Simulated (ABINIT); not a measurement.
## MgO (P6_3mc): one start, several treatments of the self-energy

Aim: compare treatments of exchange, screening and correlation for the gap of MgO (P6_3mc).

Program: ABINIT 10.8.3. Level of theory: PBEsol and many-body steps on it, plane waves. Results are calculated unless marked as measured.

Report form: the programs' logs are mostly left out.

## 1. The structure

Symmetry: P6_3mc, No. 186, hexagonal system. The conventional cell has a = 3.308 Å, b = 3.308 Å, c = 4.983 Å, α = 90.00°, β = 90.00°, γ = 120.00°. Nearest to Mg lie 4 O at 1.97 to 1.99 Å. O has 4 Mg at 1.97 to 1.99 Å nearest. Farther neighbours and most contacts between anions are not listed.

The cell and positions are those that the Materials Project relaxed with its own functionals (PBE, PBE+U or r2SCAN), kept fixed. This is not the form that MgO usually takes at ambient conditions.

## 2. Empty states on the mesh, 3×3×2 mesh, 89 bands

This step: ABINIT 10.8.3; DFT, PBEsol, plane waves, norm-conserving pseudopotentials.

The sums over transitions need many empty states on a uniform mesh; this step solves for them.

run.abi reads:

```
acell 3*1.0 Angstrom
rprim 
  3.307786986490 0.000000000027 0.000000000000
  -1.653893493269 2.864627560595 0.000000000000
  0.000000000000 0.000000000000 4.982881670000
ntypat 2
znucl 12 8
natom 4
typat 1 1 2 2
xred 
  0.333333333333 0.666666666667 0.002159740000
  0.666666666667 0.333333333333 0.502159740000
  0.333333333333 0.666666666667 0.402440260000
  0.666666666667 0.333333333333 0.902440260000
pp_dirpath "pseudos"
pseudos "Mg.upf, O.upf"
ecut 38
ngkpt 3 3 2
nshiftk 1
shiftk 0 0 0
kptopt 1
chksymbreak 0
iscf -2
irdden 1
istwfk *1
nband 89
nbdbuf 8
tolwfr 1e-09
nstep 60
prtvol 0
indata_prefix "in"
outdata_prefix "out"
tmpdata_prefix "tmp"
```

Command:

```sh
$ OMP_NUM_THREADS=1 mpirun -n 4 abinit run.abi > log
```

It took 12 s on 4 MPI ranks of Arm Neoverse V2, shared host; peak memory 0.29 GiB; 48 s of CPU time.

Numbers from this step:

| Item | Value |
| --- | --- |
| gap | 3.365 eV |
| k of the valence top | 0, 0, 0 |
| k of the conduction bottom | 0, 0, 0 |
| least direct gap | 3.365 eV |
| k points computed | 6 |
| lowest point of the top converged band, above the valence top | 64.8774 eV |

On this mesh the gap is 3.365 eV.

The density comes from a self-consistent run that is not shown.

## 3. Screening, 3×3×2 mesh, 81 bands, screening to 152.4 eV

The RPA dielectric matrix is built and inverted for each q.

This step: RPA screening on PBEsol, plane waves, norm-conserving pseudopotentials.

run.abi: that of step 2 with these lines changed.

```diff
@@ -22,10 +22,11 @@
 chksymbreak 0
-iscf -2
-irdden 1
 istwfk *1
-nband 89
-nbdbuf 8
-tolwfr 1e-09
-nstep 60
-prtvol 0
+occopt 1
+irdwfk 1
+optdriver 3
+nband 81
+ecuteps 5.6
+inclvkb 2
+awtr 1
+symchi 1
 indata_prefix "in"
```

Elapsed: 8.8 s, on 4 MPI ranks; peak memory 0.59 GiB; 35 s of CPU time.

Numbers from this step:

```yaml
eps_infinity_with_local_fields_on_this_mesh_along_the_program_s_q_direction: 3.151
the_same_without_local_fields: 3.396
plasma_frequency: 30.57 eV
plane_waves_in_the_screening_matrix: 197
```

Local fields lower ε∞ by 7 %. On a Γ-centred mesh this coarse the value itself is usually too large, while a short band sum pulls it down.

## 4. G0W0, Godby-Needs plasmon pole

The self-energy is evaluated for the states that the input lists, and the levels follow from it, in one-shot runs by the linearised quasiparticle equation.

This step: G0W0 on PBEsol, plane waves, norm-conserving pseudopotentials.

run.abi: that of step 3 with these lines changed.

```diff
@@ -25,8 +25,15 @@
 irdwfk 1
-optdriver 3
+optdriver 4
 nband 81
+gwcalctyp 0
+ecutsigx 38
+symsigma 1
+nkptgw 1
+kptgw 
+  0.0000000000 0.0000000000 0.0000000000
+bdgw 
+  14 18
 ecuteps 5.6
-inclvkb 2
-awtr 1
-symchi 1
+irdscr 1
+ppmodel 1
 indata_prefix "in"
```

The job ended after 3 s (4 MPI ranks; peak memory 0.14 GiB).

Numbers from this step:

```yaml
g0w0_gap_on_the_points_computed: 5.343 eV
starting_gap_on_the_mesh: 3.365 eV
k_of_the_valence_top: 0, 0, 0
k_of_the_conduction_bottom: 0, 0, 0
z_at_the_valence_top: 0.791
z_at_the_conduction_bottom: 0.853
least_direct_g0w0_gap_on_the_computed_points: 5.343 eV
```

The gap on the mesh goes from 3.36 eV to 5.34 eV, a correction of +1.98 eV.

## 5. G0W0, Hybertsen-Louie plasmon pole

run.abi: that of step 4 with these lines changed.

```diff
@@ -37,3 +37,3 @@
 irdscr 1
-ppmodel 1
+ppmodel 2
 indata_prefix "in"
```

It took 2.9 s on 4 MPI ranks; peak memory 0.14 GiB; 11 s of CPU time.

This step gave:

* G0W0 gap on the points computed: 5.721 eV
* starting gap on the mesh: 3.365 eV
* k of the valence top: 0, 0, 0
* k of the conduction bottom: 0, 0, 0
* Z at the valence top: 0.889
* Z at the conduction bottom: 0.905
* least direct G0W0 gap on the computed points: 5.721 eV

Against G0W0 in ABINIT (3×3×2 mesh, 81 bands, screening to 152.4 eV, Godby-Needs plasmon pole), the gap moves by +0.378 eV.

## 6. G0W0, von der Linden-Horsch plasmon pole

run.abi: that of step 5 with these lines changed.

```diff
@@ -37,3 +37,3 @@
 irdscr 1
-ppmodel 2
+ppmodel 3
 indata_prefix "in"
```

The job ended after 2.5 s (4 MPI ranks; peak memory 0.14 GiB).

Numbers from this step:

- G0W0 gap on the points computed: 5.418 eV
- starting gap on the mesh: 3.365 eV
- k of the valence top: 0, 0, 0
- k of the conduction bottom: 0, 0, 0
- least direct G0W0 gap on the computed points: 5.418 eV

Against G0W0 in ABINIT (3×3×2 mesh, 81 bands, screening to 152.4 eV, Godby-Needs plasmon pole), the gap moves by +0.075 eV.

## 7. G0W0, Engel-Farid plasmon pole

run.abi: that of step 6 with these lines changed.

```diff
@@ -37,3 +37,3 @@
 irdscr 1
-ppmodel 3
+ppmodel 4
 indata_prefix "in"
```

Elapsed: 2.5 s, on 4 MPI ranks; peak memory 0.14 GiB; 9.6 s of CPU time.

This step gave:

```
G0W0 gap on the points computed              : 5.377 eV
starting gap on the mesh                     : 3.365 eV
k of the valence top                         : 0, 0, 0
k of the conduction bottom                   : 0, 0, 0
least direct G0W0 gap on the computed points : 5.377 eV
```

Against G0W0 in ABINIT (3×3×2 mesh, 81 bands, screening to 152.4 eV, Godby-Needs plasmon pole), the gap moves by +0.034 eV.

## 8. One-shot SEX

This step: one-shot SEX on PBEsol, plane waves, norm-conserving pseudopotentials.

run.abi: that of step 7 with these lines changed.

```diff
@@ -27,3 +27,3 @@
 nband 81
-gwcalctyp 0
+gwcalctyp 6
 ecutsigx 38
@@ -37,3 +37,2 @@
 irdscr 1
-ppmodel 4
 indata_prefix "in"
```

It took 1.9 s on 4 MPI ranks; peak memory 0.12 GiB.

Numbers from this step:

* quasiparticle gap on the points computed: 3.001 eV
* starting gap on the mesh: 3.365 eV
* k of the valence top: 0, 0, 0
* k of the conduction bottom: 0, 0, 0
* least direct quasiparticle gap on the computed points: 3.001 eV

Against G0W0 in ABINIT (3×3×2 mesh, 81 bands, screening to 152.4 eV, Godby-Needs plasmon pole), the gap moves by −2.342 eV.

## 9. One-shot COHSEX

This step: one-shot COHSEX on PBEsol, plane waves, norm-conserving pseudopotentials.

run.abi: that of step 8 with these lines changed.

```diff
@@ -27,3 +27,3 @@
 nband 81
-gwcalctyp 6
+gwcalctyp 7
 ecutsigx 38
```

Run time: 1.9 s. Hardware: 4 MPI ranks; peak memory 0.12 GiB.

This step gave:

| Quantity | Value |
| --- | --- |
| quasiparticle gap on the points computed | 7.065 eV |
| starting gap on the mesh | 3.365 eV |
| k of the valence top | 0, 0, 0 |
| k of the conduction bottom | 0, 0, 0 |
| least direct quasiparticle gap on the computed points | 7.065 eV |

Against G0W0 in ABINIT (3×3×2 mesh, 81 bands, screening to 152.4 eV, Godby-Needs plasmon pole), the gap moves by +1.722 eV.

## 10. One-shot Hartree-Fock

This step: one-shot Hartree-Fock on PBEsol, plane waves, norm-conserving pseudopotentials.

run.abi: that of step 9 with these lines changed.

```diff
@@ -26,4 +26,4 @@
 optdriver 4
-nband 81
-gwcalctyp 7
+nband 20
+gwcalctyp 5
 ecutsigx 38
@@ -35,4 +35,4 @@
   14 18
-ecuteps 5.6
-irdscr 1
+ixc_sigma 40
+fftgw 31
 indata_prefix "in"
```

Wall time 1.8 s (4 MPI ranks); peak memory 0.11 GiB; 7 s of CPU time.

Numbers from this step:

- quasiparticle gap on the points computed: 13.11 eV
- starting gap on the mesh: 3.365 eV
- k of the valence top: 0, 0, 0
- k of the conduction bottom: 0, 0, 0
- least direct quasiparticle gap on the computed points: 13.11 eV

Against G0W0 in ABINIT (3×3×2 mesh, 81 bands, screening to 152.4 eV, Godby-Needs plasmon pole), the gap moves by +7.766 eV.

## 11. Screening, 3×3×2 mesh, 81 bands, screening to 152.4 eV

This step: RPA screening on PBEsol, plane waves, norm-conserving pseudopotentials.

run.abi: that of step 10 with these lines changed.

```diff
@@ -25,14 +25,14 @@
 irdwfk 1
-optdriver 4
-nband 20
-gwcalctyp 5
-ecutsigx 38
-symsigma 1
-nkptgw 1
-kptgw 
-  0.0000000000 0.0000000000 0.0000000000
-bdgw 
-  14 18
-ixc_sigma 40
-fftgw 31
+optdriver 3
+nband 81
+ecuteps 5.6
+inclvkb 2
+awtr 1
+symchi 1
+gwcalctyp 2
+nfreqre 16
+freqremax 40 eV
+nfreqim 8
+spmeth 1
+nomegasf 120
 indata_prefix "in"
```

Run time: 12 s. Hardware: 4 MPI ranks; peak memory 0.83 GiB.

This step gave:

* ε∞ with local fields, on this mesh, along the program's q direction: 3.179
* the same without local fields: 3.427
* plasma frequency: 30.57 eV
* plane waves in the screening matrix: 197

## 12. G0W0, contour deformation

This step: G0W0 on PBEsol, plane waves, norm-conserving pseudopotentials.

run.abi: that of step 11 with these lines changed.

```diff
@@ -25,14 +25,14 @@
 irdwfk 1
-optdriver 3
+optdriver 4
 nband 81
+gwcalctyp 2
+ecutsigx 38
+symsigma 1
+nkptgw 1
+kptgw 
+  0.0000000000 0.0000000000 0.0000000000
+bdgw 
+  14 18
 ecuteps 5.6
-inclvkb 2
-awtr 1
-symchi 1
-gwcalctyp 2
-nfreqre 16
-freqremax 40 eV
-nfreqim 8
-spmeth 1
-nomegasf 120
+irdscr 1
 indata_prefix "in"
```

Elapsed: 2.5 s, on 4 MPI ranks; peak memory 0.22 GiB.

Numbers from this step:

| Property | Result |
| --- | --- |
| G0W0 gap on the points computed | 5.286 eV |
| starting gap on the mesh | 3.365 eV |
| k of the valence top | 0, 0, 0 |
| k of the conduction bottom | 0, 0, 0 |
| least direct G0W0 gap on the computed points | 5.286 eV |

Against G0W0 in ABINIT (3×3×2 mesh, 81 bands, screening to 152.4 eV, Godby-Needs plasmon pole), the gap moves by −0.057 eV.

## 13. Screening, 3×3×2 mesh, 81 bands, screening to 152.4 eV

This step: RPA screening on PBEsol, plane waves, norm-conserving pseudopotentials.

run.abi: that of step 12 with these lines changed.

```diff
@@ -25,14 +25,11 @@
 irdwfk 1
-optdriver 4
+optdriver 3
 nband 81
-gwcalctyp 2
-ecutsigx 38
-symsigma 1
-nkptgw 1
-kptgw 
-  0.0000000000 0.0000000000 0.0000000000
-bdgw 
-  14 18
 ecuteps 5.6
-irdscr 1
+inclvkb 2
+awtr 1
+symchi 1
+gwcalctyp 1
+nfreqre 0
+nfreqim 16
 indata_prefix "in"
```

The job ended after 17 s (4 MPI ranks; peak memory 0.62 GiB).

This step gave:

```
ε∞ with local fields, on this mesh, along the program's q direction : 3.151
the same without local fields                                       : 3.396
plasma frequency                                                    : 30.57 eV
plane waves in the screening matrix                                 : 197
```

## 14. G0W0, analytic continuation

This step: G0W0 on PBEsol, plane waves, norm-conserving pseudopotentials.

run.abi: that of step 13 with these lines changed.

```diff
@@ -25,11 +25,16 @@
 irdwfk 1
-optdriver 3
+optdriver 4
 nband 81
+gwcalctyp 1
+ecutsigx 38
+symsigma 1
+nkptgw 1
+kptgw 
+  0.0000000000 0.0000000000 0.0000000000
+bdgw 
+  14 18
 ecuteps 5.6
-inclvkb 2
-awtr 1
-symchi 1
-gwcalctyp 1
-nfreqre 0
-nfreqim 16
+irdscr 1
+nomegasi 12
+omegasimax 25 eV
 indata_prefix "in"
```

Elapsed: 2.9 s, on 4 MPI ranks; peak memory 0.2 GiB.

This step gave:

```yaml
g0w0_gap_on_the_points_computed: 5.316 eV
starting_gap_on_the_mesh: 3.365 eV
k_of_the_valence_top: 0, 0, 0
k_of_the_conduction_bottom: 0, 0, 0
least_direct_g0w0_gap_on_the_computed_points: 5.316 eV
```

Against G0W0 in ABINIT (3×3×2 mesh, 81 bands, screening to 152.4 eV, Godby-Needs plasmon pole), the gap moves by −0.027 eV.

## 15. The runs together

Times are wall times on 4 MPI ranks of Arm Neoverse V2, shared host, good to a factor of about two. A run's time includes the screening step that it read.

```csv
run,mesh,bands,screening cutoff (eV),DFT gap (eV),gap on the mesh (eV),direct (eV),ε∞ used,time
"G0W0, Godby-Needs plasmon pole",3×3×2,81,152.4,3.365,5.343,5.343,3.15,12 s
"G0W0, Hybertsen-Louie plasmon pole",3×3×2,81,152.4,3.365,5.721,5.721,3.15,12 s
"G0W0, von der Linden-Horsch plasmon pole",3×3×2,81,152.4,3.365,5.418,5.418,3.15,11 s
"G0W0, Engel-Farid plasmon pole",3×3×2,81,152.4,3.365,5.377,5.377,3.15,11 s
one-shot SEX,3×3×2,81,152.4,3.365,3.001,3.001,3.15,11 s
one-shot COHSEX,3×3×2,81,152.4,3.365,7.065,7.065,3.15,11 s
one-shot Hartree-Fock,3×3×2,-,-,3.365,13.109,13.109,-,1.8 s
"G0W0, contour deformation",3×3×2,81,152.4,3.365,5.286,5.286,3.18,14 s
"G0W0, analytic continuation",3×3×2,81,152.4,3.365,5.316,5.316,3.15,20 s
```

## 16. Summary of results

```json
{"G0W0, Godby-Needs plasmon pole": "5.343 eV", "G0W0, Hybertsen-Louie plasmon pole": "5.721 eV", "G0W0, von der Linden-Horsch plasmon pole": "5.418 eV", "G0W0, Engel-Farid plasmon pole": "5.377 eV", "one-shot SEX": "3.001 eV", "one-shot COHSEX": "7.065 eV", "one-shot Hartree-Fock": "13.109 eV", "G0W0, contour deformation": "5.286 eV", "G0W0, analytic continuation": "5.316 eV", "known limits": "not at the basis limit; coarse k mesh"}
```

In words: G0W0, Hybertsen-Louie plasmon pole: +0.378 eV against G0W0, Godby-Needs plasmon pole. G0W0, von der Linden-Horsch plasmon pole: +0.075 eV against G0W0, Godby-Needs plasmon pole. G0W0, Engel-Farid plasmon pole: +0.034 eV against G0W0, Godby-Needs plasmon pole. One-shot SEX: −2.342 eV against G0W0, Godby-Needs plasmon pole. One-shot COHSEX: +1.722 eV against G0W0, Godby-Needs plasmon pole. One-shot Hartree-Fock: +7.766 eV against G0W0, Godby-Needs plasmon pole. G0W0, contour deformation: −0.057 eV against G0W0, Godby-Needs plasmon pole. G0W0, analytic continuation: −0.027 eV against G0W0, Godby-Needs plasmon pole. Bare exchange alone opens the gap to 13.11 eV; against G0W0, correlation takes back 7.77 eV. Static COHSEX lies above G0W0: it lacks the factor Z and overstates the Coulomb hole of the filled states. Bands and cutoff are finite, so the gap is not at the basis limit. The miss can reach some tenths of an eV and take either sign; the mesh is an error of its own. In the G0W0 runs levels were corrected at 1 k point alone, so a gap called «on the mesh» is the least over those, and an edge elsewhere would be missed. The 3×3×2 mesh is coarse for this cell, which bears on the long-range parts of exchange and screening.

[Paths, hosts, dates, memory and timing lines, banners, echoed tables and standing remarks are left out of the program output.]

[Logs are printed without paths, hosts, clocks, repeated set-up lines and the standing remarks that a program may print on its own settings, such as how far it seeks lower states.]

[Runs of the session that timed out or met a known fault of the program may be left out.]

[Hosts, paths, dates, database ids (printed as entryN), source tags and the programs' standing remarks are cut or masked in the printed files.]

[G0W0 gaps are taken among the corrected bands and points alone; a level outside them can change the order at an edge.]

[Where the unnamed code stands beside ABINIT at settings called matched, ABINIT's density can come from a denser mesh and the files from another edition; pairs whose starting gaps differed by over 0.03 eV were left out, so agreement reads better than it is.]
